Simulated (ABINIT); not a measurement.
Planning a run of ABINIT 10.8.3 on CsCdF3 (Pm-3m). The input:

```
acell 3*1.0 Angstrom
rprim 
  4.486810680000 0.000000000000 0.000000000000
  0.000000000000 4.486810680000 0.000000000000
  0.000000000000 0.000000000000 4.486810680000
ntypat 3
znucl 55 48 9
natom 5
typat 1 2 3 3 3
xred 
  0.000000000000 0.000000000000 0.000000000000
  0.500000000000 0.500000000000 0.500000000000
  0.000000000000 0.500000000000 0.500000000000
  0.500000000000 0.000000000000 0.500000000000
  0.500000000000 0.500000000000 0.000000000000
pp_dirpath "pseudos"
pseudos "Cs.upf, Cd.upf, F.upf"
ecut 47
ngkpt 2 2 2
nshiftk 1
shiftk 0 0 0
kptopt 1
chksymbreak 0
istwfk *1
occopt 1
irdwfk 1
optdriver 4
nband 84
gwcalctyp 10
ecutsigx 47
symsigma 1
nkptgw 4
kptgw 
  0.0000000000 0.0000000000 0.0000000000
  0.5000000000 0.0000000000 0.0000000000
  0.5000000000 0.5000000000 0.0000000000
  0.5000000000 0.5000000000 0.5000000000
bdgw 
  9 45
  9 45
  9 45
  9 45
ecuteps 3.9
irdscr 1
ppmodel 1
irdqps 1
indata_prefix "in"
outdata_prefix "out"
tmpdata_prefix "tmp"
```

```sh
OMP_NUM_THREADS=1 mpirun -n 8 abinit run.abi > log
```

Estimate wall time and host memory on 8 MPI ranks of Arm Neoverse V2, shared host.

It took 31 s; on shared hardware allow 16 s to 62 s. Peak host memory was 5.2 GiB.

[Paths, hosts, dates, memory and timing lines, banners, echoed tables and standing remarks are left out of the program output.]

[Logs are printed without paths, hosts, clocks, repeated set-up lines and the standing remarks that a program may print on its own settings, such as how far it seeks lower states.]

[Runs of the session that timed out or met a known fault of the program may be left out.]

[Hosts, paths, dates, database ids (printed as entryN), source tags and the programs' standing remarks are cut or masked in the printed files.]

[G0W0 gaps are taken among the corrected bands and points alone; a level outside them can change the order at an edge.]

[Where the unnamed code stands beside ABINIT at settings called matched, ABINIT's density can come from a denser mesh and the files from another edition; pairs whose starting gaps differed by over 0.03 eV were left out, so agreement reads better than it is.]
